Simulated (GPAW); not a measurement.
**ZnWO4 (P2/c): G0W0 on several meshes in GPAW**

Aim: the GW shift of ZnWO4 (P2/c) against the k mesh.

Method: LDA and many-body steps on it, plane waves, in GPAW 26.7.0.

## 1. The starting structure

Symmetry: P2/c, No. 13, monoclinic system. The conventional cell has a = 4.699 Å, b = 5.729 Å, c = 4.937 Å, α = 90.00°, β = 90.61°, γ = 90.00°. Zn has 6 O at 2.03 to 2.23 Å nearest. W has 6 O at 1.80 to 2.14 Å nearest. Nearest to O lie 2 W at 1.92 to 2.14 Å and 1 Zn at 2.03 Å. Nearest to O lie 1 W at 1.80 Å and 2 Zn at 2.09 to 2.23 Å. Farther neighbours and most contacts between anions are not listed.

Structure file:

```cif
data_structure
_symmetry_space_group_name_H-M 'P2/c'
_symmetry_Int_Tables_number 13
_cell_length_a 4.6986
_cell_length_b 5.7293
_cell_length_c 4.9367
_cell_angle_alpha 90.000
_cell_angle_beta 90.615
_cell_angle_gamma 90.000
_cell_volume 132.89
loop_
_atom_site_label
_atom_site_type_symbol
_atom_site_symmetry_multiplicity
_atom_site_Wyckoff_symbol
_atom_site_fract_x
_atom_site_fract_y
_atom_site_fract_z
_atom_site_occupancy
Zn1 Zn 2 f 0.50000 0.68400 0.25000 1
W1 W 2 e 0.00000 0.18258 0.25000 1
O1 O 4 g 0.21690 0.10510 0.93630 1
O2 O 4 g 0.25650 0.37770 0.39960 1
```

The cell and positions come from the Crystallography Open Database and are kept as given unless a step says otherwise. Spin-orbit coupling is left out unless a step names it.

## 2. Empty states on the mesh, 4×2×4 mesh, 311 bands

This step: GPAW 26.7.0; DFT, LDA, plane waves, PAW.

The sums over transitions need many empty states on a uniform mesh; this step solves for them.

run.py

```python
import json
import numpy as np
from gpaw.mpi import world
from gpaw import GPAW

calc = GPAW('gs.gpw').fixed_density(kpts={'size': (4, 2, 4), 'gamma': True},
    nbands=362,
    convergence={'bands': 311},
    txt='nscf.txt')
calc.write('full.gpw', mode='all')
res = {}
kpts = calc.get_ibz_k_points()
res['kpts'] = kpts
res['eigenvalues'] = [calc.get_eigenvalues(kpt=k) for k in range(len(kpts))]
res['n_electrons'] = calc.get_number_of_electrons()

if world.rank == 0:
    with open('result.json', 'w') as f:
        json.dump(res, f, default=lambda x: x.tolist())
```

Launch:

```console
$ mpirun -n 4 gpaw python run.py
```

Numbers of over 12 decimals in the logs are rounded to 6 here.

What it wrote:

```text
Diagonalizing LCAO Hamiltonian
Converting LCAO to pw mode
convergence criteria:
- Maximum integral of absolute [eigenst]ate change: 4e-08 eV^2 / valence electron
maximum number of iterations: 100

SCF iterations
|iter     |     time |      energy | eigst |  dens |
|iter:   1|  |             | +4.30 |       |
|iter:   2|  |             | +3.07 |       |
|iter:   3|  |             | +1.97 |       |
[...]
|iter:  14|  |             | -6.58 |       |
|iter:  15|  |             | -6.99 |       |
|iter:  16|  |             | -7.45c|       |
SCF steps: 16
  __  _  _
 | _ |_)|_||  |
 |__||  | ||/\| - 26.7.0

Input parameters:
  mode=PW(ecut=600.0),
  convergence={'bands': 311},
  gpts=array([27, 35, 28]),
  kpts=MonkhorstPack(size=(4, 2, 4), gamma=True),
  maxiter=100,
  nbands=362,
  occupations=Occupations(name='fermi-dirac', width=0.001, fixmagmom=False),
  parallel={},
  xc=XC(name='LDA')
# Writing to full.gpw (mode='all')
  [... matrices ...]

timing:  # [seconds]
  Total: 0.132  # ━━━━━━━━━━━━━━━━━━━━━━━━━━━━━━━━━━━━━━━━━━━━━━━━━━━━━━━━━━━
```

The job ended after 5.8 min (4 MPI ranks of Arm Neoverse V2, shared host; peak memory 1.9 GiB).

Numbers from this step:

```yaml
gap: 2.835 eV
k_of_the_valence_top: 0, 0.5, 0
k_of_the_conduction_bottom: 0, 0.5, 0
least_direct_gap: 2.835 eV
k_points_computed: 20
lowest_point_of_the_top_converged_band_above_the_valence_top: 83.1170 eV
```

On this mesh the gap is 2.835 eV.

## 3. 4×2×4

Now the one-shot GW correction: screening in the RPA, then the self-energy of the levels asked for.

This step: G0W0 on LDA, plane waves, PAW.

run.py

```python
import json
import numpy as np
from gpaw.mpi import world
from gpaw.response.g0w0 import G0W0

gw = G0W0('full.gpw',
    filename='gw',
    kpts=[0, 3],
    bands=(48, 52),
    ecut=60,
    nbands=140,
    integrate_gamma='WS',
    ppa=True)
gw.calculate()
res = {mode: {k: v for k, v in r.items() if k != 'sigma_eskwn'}
       for mode, r in gw.all_results.items()}

if world.rank == 0:
    with open('result.json', 'w') as f:
        json.dump(res, f, default=lambda x: x.tolist())
```

Launch:

```console
$ mpirun -n 4 gpaw python run.py
```

What it wrote:

```text
Using integrator: PointIntegrator
FrequencyGridDescriptor(from 0.000+0.000j to 0.000+27.211j eV, 2 points)
Nonperiodic BCs:  [False False False]
Using integrator: PointIntegrator
FrequencyGridDescriptor(from 0.000+0.000j to 0.000+27.211j eV, 2 points)
Nonperiodic BCs:  [False False False]
  ___  _ _ _
 |   || | | |
 | | || | | |
 |__ ||_____|
 |___|

BZ k-points: Symmetries present (total): 2

  [... matrices ...]
32 k-points: 4 x 2 x 4 Monkhorst-Pack grid + [1/8,1/4,1/8]
20 k-points in the irreducible part of the Brillouin zone
       k-points in crystal coordinates                weights
   0:     0.00000000    0.00000000    0.00000000          1/32
   1:     0.00000000    0.00000000    0.25000000          2/32
   2:     0.00000000    0.00000000    0.50000000          1/32
   3:     0.00000000    0.50000000    0.00000000          1/32
   4:     0.00000000    0.50000000    0.25000000          2/32
   5:     0.00000000    0.50000000    0.50000000          1/32
   6:     0.25000000    0.00000000   -0.25000000          2/32
   7:     0.25000000    0.00000000    0.00000000          2/32
   8:     0.25000000    0.00000000    0.25000000          2/32
   9:     0.25000000    0.00000000    0.50000000          2/32
          ...
  19:     0.50000000    0.50000000    0.50000000          1/32

Distributing spins, k-points and bands (1 x 2 x 4) over 4 processes
Number of blocks: 1

Quasi particle states:
k-points (IBZ indices): [0, 3]
Band range: (48, 52)
  [... matrices ...]
Computational parameters:
Plane wave cut-off: 60 eV
Number of bands: 140
Coulomb cutoff: None
Broadening: 0.1 eV

fxc modes: GW
Kernel: RPA
Using Godby-Needs plasmon-pole approximation:
  Fitting energy: i*E0, E0 = 1.000 Hartree
Summing all q:

Calculating screened Coulomb potential
No Coulomb truncation
FrequencyGridDescriptor(from 0.000+0.000j to 0.000+27.211j eV, 2 points)
Removing empty qpoint cache files...

Calculating chi0 body with:
    Ground state adapter containing:
    Number of spins: 1
    Number of kpoints: 32
    Number of irreducible kpoints: 20
    Number of completely occupied states: 50
    Number of partially occupied states: 50
    Occupied states memory: 20.187378 M / cpu

    Linear response parametrization:
    q_c: [0.0, 0.0, 0.0]
    Number of frequency points: 2
    Planewave cutoff: 60.0
    Number of bands: 140
    Number of planewaves: 137
    Broadening (eta): 1e-06
    comm.size: 4
    kncomm.size: 4
    blockcomm.size: 1

    Memory estimate of potentially large arrays:
        chi0_wGG: 0.572784 M / cpu
Integrating chi0 body.

Symmetries of q_c:
    Direct symmetries (Uq -> q): 2
    Indirect symmetries (TUq -> q): 0
In total 2 allowed symmetries.

  [... matrices ...]
20 groups of equivalent kpoints. 37.5% reduction.

Integral kind: response function
Integrating chi0 head and wings.

Symmetries of q_c:
    Direct symmetries (Uq -> q): 2
    Indirect symmetries (TUq -> q): 0
In total 2 allowed symmetries.

  [... matrices ...]
20 groups of equivalent kpoints. 37.5% reduction.

Integral kind: response function wings

Calculating chi0 body with:
    Ground state adapter containing:
    Number of spins: 1
    Number of kpoints: 32
    Number of irreducible kpoints: 20
    Number of completely occupied states: 50
    Number of partially occupied states: 50
    Occupied states memory: 20.187378 M / cpu

[... the further q-points ...]

Results:
f:      Occupation numbers
eps:     KS-eigenvalues [eV]
vxc:     KS vxc [eV]
exx:     Exact exchange [eV]
sigma:   Self-energies [eV]
dsigma:  Self-energy derivatives
Z:       Renormalization factors
qp:      QP-energies [eV]

k-point 0 (0): (0.000, 0.000, 0.000)                GW
band       f     eps     vxc     exx   sigma  dsigma       Z      qp
                                                                   GW
  48   1.000   4.291 -21.291 -26.282   5.076  -0.295   0.772   4.357
  49   1.000   4.318 -22.830 -27.858   4.985  -0.286   0.777   4.284
  50   0.000   7.884 -21.073 -15.824  -2.854  -0.231   0.812   9.830
  51   0.000   8.333 -22.113 -16.416  -3.178  -0.235   0.810  10.374

k-point 1 (3): (0.000, 0.500, 0.000)                GW
band       f     eps     vxc     exx   sigma  dsigma       Z      qp
                                                                   GW
  48   1.000   4.076 -24.847 -30.325   4.997  -0.286   0.778   3.702
  49   1.000   4.572 -24.298 -29.506   5.043  -0.284   0.779   4.443
  50   0.000   7.407 -21.332 -15.769  -3.201  -0.221   0.819   9.342
  51   0.000   8.342 -22.401 -16.611  -3.204  -0.235   0.810  10.435
```

The job ended after 4.3 min (4 MPI ranks; peak memory 2.8 GiB).

This step gave:

```
G0W0 gap on the points computed              : 4.899 eV
least direct G0W0 gap on the computed points : 4.899 eV
Z at the valence top                         : 0.7788
Z at the conduction bottom                   : 0.8188
starting gap on the mesh                     : 2.835 eV
k of the valence top                         : 0, 0.5, 0
k of the conduction bottom                   : 0, 0.5, 0
```

The gap on the mesh goes from 2.84 eV to 4.90 eV, a correction of +2.06 eV.

## 4. Empty states on the mesh, 2×2×2 mesh, 150 bands

This step: DFT, LDA, plane waves, PAW.

run.py

```python
import json
import numpy as np
from gpaw.mpi import world
from gpaw import GPAW

calc = GPAW('gs.gpw').fixed_density(kpts={'size': (2, 2, 2), 'gamma': True},
    nbands=175,
    convergence={'bands': 150},
    txt='nscf.txt')
calc.write('full.gpw', mode='all')
res = {}
kpts = calc.get_ibz_k_points()
res['kpts'] = kpts
res['eigenvalues'] = [calc.get_eigenvalues(kpt=k) for k in range(len(kpts))]
res['n_electrons'] = calc.get_number_of_electrons()

if world.rank == 0:
    with open('result.json', 'w') as f:
        json.dump(res, f, default=lambda x: x.tolist())
```

Launch:

```console
$ mpirun -n 4 gpaw python run.py
```

What it wrote:

```text
Diagonalizing LCAO Hamiltonian
Converting LCAO to pw mode
convergence criteria:
- Maximum integral of absolute [eigenst]ate change: 4e-08 eV^2 / valence electron
maximum number of iterations: 100

SCF iterations
|iter     |     time |      energy | eigst |  dens |
|iter:   1|  |             | +3.86 |       |
|iter:   2|  |             | +2.67 |       |
|iter:   3|  |             | +1.72 |       |
[...]
|iter:  14|  |             | -7.06 |       |
|iter:  15|  |             | -7.28 |       |
|iter:  16|  |             | -7.87c|       |
SCF steps: 16
  __  _  _
 | _ |_)|_||  |
 |__||  | ||/\| - 26.7.0

Input parameters:
  mode=PW(ecut=600.0),
  convergence={'bands': 150},
  gpts=array([27, 35, 28]),
  kpts=MonkhorstPack(size=(2, 2, 2), gamma=True),
  maxiter=100,
  nbands=175,
  occupations=Occupations(name='fermi-dirac', width=0.001, fixmagmom=False),
  parallel={},
  xc=XC(name='LDA')
# Writing to full.gpw (mode='all')
  [... matrices ...]

timing:  # [seconds]
  Total: 0.043  # ━━━━━━━━━━━━━━━━━━━━━━━━━━━━━━━━━━━━━━━━━━━━━━━━━━━━━━━━━━━
```

Wall time 50 s (4 MPI ranks); peak memory 1.2 GiB; 3.3 min of CPU time.

Numbers from this step:

```
gap                                                           : 2.835 eV
k of the valence top                                          : 0, 0.5, 0
k of the conduction bottom                                    : 0, 0.5, 0
least direct gap                                              : 2.835 eV
k points computed                                             : 8
lowest point of the top converged band, above the valence top : 42.12 eV
```

On this mesh the gap is 2.835 eV.

## 5. 2×2×2

This step: G0W0 on LDA, plane waves, PAW.

run.py

```python
import json
import numpy as np
from gpaw.mpi import world
from gpaw.response.g0w0 import G0W0

gw = G0W0('full.gpw',
    filename='gw',
    kpts=[0, 2],
    bands=(48, 52),
    ecut=60,
    nbands=140,
    integrate_gamma='WS',
    ppa=True)
gw.calculate()
res = {mode: {k: v for k, v in r.items() if k != 'sigma_eskwn'}
       for mode, r in gw.all_results.items()}

if world.rank == 0:
    with open('result.json', 'w') as f:
        json.dump(res, f, default=lambda x: x.tolist())
```

Launch:

```console
$ mpirun -n 4 gpaw python run.py
```

What it wrote:

```text
Using integrator: PointIntegrator
FrequencyGridDescriptor(from 0.000+0.000j to 0.000+27.211j eV, 2 points)
Nonperiodic BCs:  [False False False]
Using integrator: PointIntegrator
FrequencyGridDescriptor(from 0.000+0.000j to 0.000+27.211j eV, 2 points)
Nonperiodic BCs:  [False False False]
  ___  _ _ _
 |   || | | |
 | | || | | |
 |__ ||_____|
 |___|

BZ k-points: Symmetries present (total): 2

  [... matrices ...]
8 k-points: 2 x 2 x 2 Monkhorst-Pack grid + [1/4,1/4,1/4]
8 k-points in the irreducible part of the Brillouin zone
       k-points in crystal coordinates                weights
   0:     0.00000000    0.00000000    0.00000000          1/8
   1:     0.00000000    0.00000000    0.50000000          1/8
   2:     0.00000000    0.50000000    0.00000000          1/8
[...]
6:     0.50000000    0.50000000    0.00000000          1/8
   7:     0.50000000    0.50000000    0.50000000          1/8

Distributing spins, k-points and bands (1 x 2 x 4) over 4 processes
Number of blocks: 1

Quasi particle states:
k-points (IBZ indices): [0, 2]
Band range: (48, 52)
  [... matrices ...]
Computational parameters:
Plane wave cut-off: 60 eV
Number of bands: 140
Coulomb cutoff: None
Broadening: 0.1 eV

fxc modes: GW
Kernel: RPA
Using Godby-Needs plasmon-pole approximation:
  Fitting energy: i*E0, E0 = 1.000 Hartree
Summing all q:

Calculating screened Coulomb potential
No Coulomb truncation
FrequencyGridDescriptor(from 0.000+0.000j to 0.000+27.211j eV, 2 points)
Removing empty qpoint cache files...

Calculating chi0 body with:
    Ground state adapter containing:
    Number of spins: 1
    Number of kpoints: 8
    Number of irreducible kpoints: 8
    Number of completely occupied states: 50
    Number of partially occupied states: 50
[...]
Number of frequency points: 2
    Planewave cutoff: 60.0
    Number of bands: 140
    Number of planewaves: 137
    Broadening (eta): 1e-06
    comm.size: 4
    kncomm.size: 4
    blockcomm.size: 1

    Memory estimate of potentially large arrays:
        chi0_wGG: 0.572784 M / cpu
Integrating chi0 body.

Symmetries of q_c:
    Direct symmetries (Uq -> q): 2
    Indirect symmetries (TUq -> q): 0
In total 2 allowed symmetries.

  [... matrices ...]
8 groups of equivalent kpoints. 0.0% reduction.

Integral kind: response function
Integrating chi0 head and wings.

Symmetries of q_c:
    Direct symmetries (Uq -> q): 2
    Indirect symmetries (TUq -> q): 0
In total 2 allowed symmetries.

  [... matrices ...]
8 groups of equivalent kpoints. 0.0% reduction.

Integral kind: response function wings

Calculating chi0 body with:
    Ground state adapter containing:
    Number of spins: 1
    Number of kpoints: 8
    Number of irreducible kpoints: 8
    Number of completely occupied states: 50
    Number of partially occupied states: 50
    Occupied states memory: 20.187378 M / cpu

    Linear response parametrization:
[... the further q-points ...]

Results:
f:      Occupation numbers
eps:     KS-eigenvalues [eV]
vxc:     KS vxc [eV]
exx:     Exact exchange [eV]
sigma:   Self-energies [eV]
dsigma:  Self-energy derivatives
Z:       Renormalization factors
qp:      QP-energies [eV]

k-point 0 (0): (0.000, 0.000, 0.000)                GW
band       f     eps     vxc     exx   sigma  dsigma       Z      qp
                                                                   GW
  48   1.000   4.291 -21.291 -26.306   5.080  -0.295   0.772   4.342
  49   1.000   4.318 -22.830 -27.943   5.040  -0.288   0.776   4.261
  50   0.000   7.884 -21.073 -15.805  -2.857  -0.231   0.812   9.842
[...]
k-point 1 (2): (0.000, 0.500, 0.000)                GW
band       f     eps     vxc     exx   sigma  dsigma       Z      qp
                                                                   GW
[...]
50   0.000   7.407 -21.332 -15.728  -3.220  -0.221   0.819   9.359
  51   0.000   8.342 -22.401 -16.576  -3.220  -0.235   0.810  10.451
```

Run time: 36 s. Hardware: 4 MPI ranks; peak memory 1.7 GiB.

Numbers from this step:

| Item | Value |
| --- | --- |
| G0W0 gap on the points computed | 4.936 eV |
| least direct G0W0 gap on the computed points | 4.936 eV |
| Z at the valence top | 0.7779 |
| Z at the conduction bottom | 0.8187 |
| starting gap on the mesh | 2.835 eV |
| k of the valence top | 0, 0.5, 0 |
| k of the conduction bottom | 0, 0.5, 0 |

Against G0W0 in GPAW (4×2×4 mesh, 140 bands, screening to 60 eV, Godby-Needs plasmon pole), the gap moves by +0.037 eV.

## 6. Side by side

Times are wall times on 4 MPI ranks of Arm Neoverse V2, shared host, good to a factor of about two.

| run | mesh | bands | screening cutoff (eV) | DFT gap (eV) | gap on the mesh (eV) | direct (eV) | time |
| --- | --- | --- | --- | --- | --- | --- | --- |
| 4×2×4 | 4×2×4 | 140 | 60 | 2.835 | 4.899 | 4.899 | 4.3 min |
| 2×2×2 | 2×2×2 | 140 | 60 | 2.835 | 4.936 | 4.936 | 36 s |

## 7. Results

```json
{
  "4×2×4": "4.899 eV",
  "2×2×2": "4.936 eV",
  "known limits": "not at the basis limit; d shell near the gap, gap tends to lie low; no spin-orbit coupling; coarse k mesh"
}
```

2×2×2: +0.037 eV against 4×2×4. Bands and cutoff are finite, so the gap is not at the basis limit. The miss can reach some tenths of an eV and take either sign; the mesh is an error of its own. These stock PAW sets were not made for GW; the filled d or f shell of W lies in the frozen core, which bears on start and correction. In the G0W0 runs levels were corrected at 2 k points alone, so a gap called «on the mesh» is the least over those, and an edge elsewhere would be missed. The 4×2×4 mesh is coarse for this cell, which bears on the long-range parts of exchange and screening. A d shell, filled or nearly so, lies near the gap. One-shot GW converges very slowly in bands there, not always from below, and on a semilocal start the gap tends to come out low; starts rich in exact exchange can overshoot instead. The many-body steps are scalar-relativistic: spin-orbit coupling is not in them.

[Paths, hosts, dates, memory and timing lines, banners, echoed tables and standing remarks are left out of the program output.]

[Logs are printed without paths, hosts, clocks, repeated set-up lines and the standing remarks that a program may print on its own settings, such as how far it seeks lower states.]

[Runs of the session that timed out or met a known fault of the program may be left out.]

[Hosts, paths, dates, database ids (printed as entryN), source tags and the programs' standing remarks are cut or masked in the printed files.]
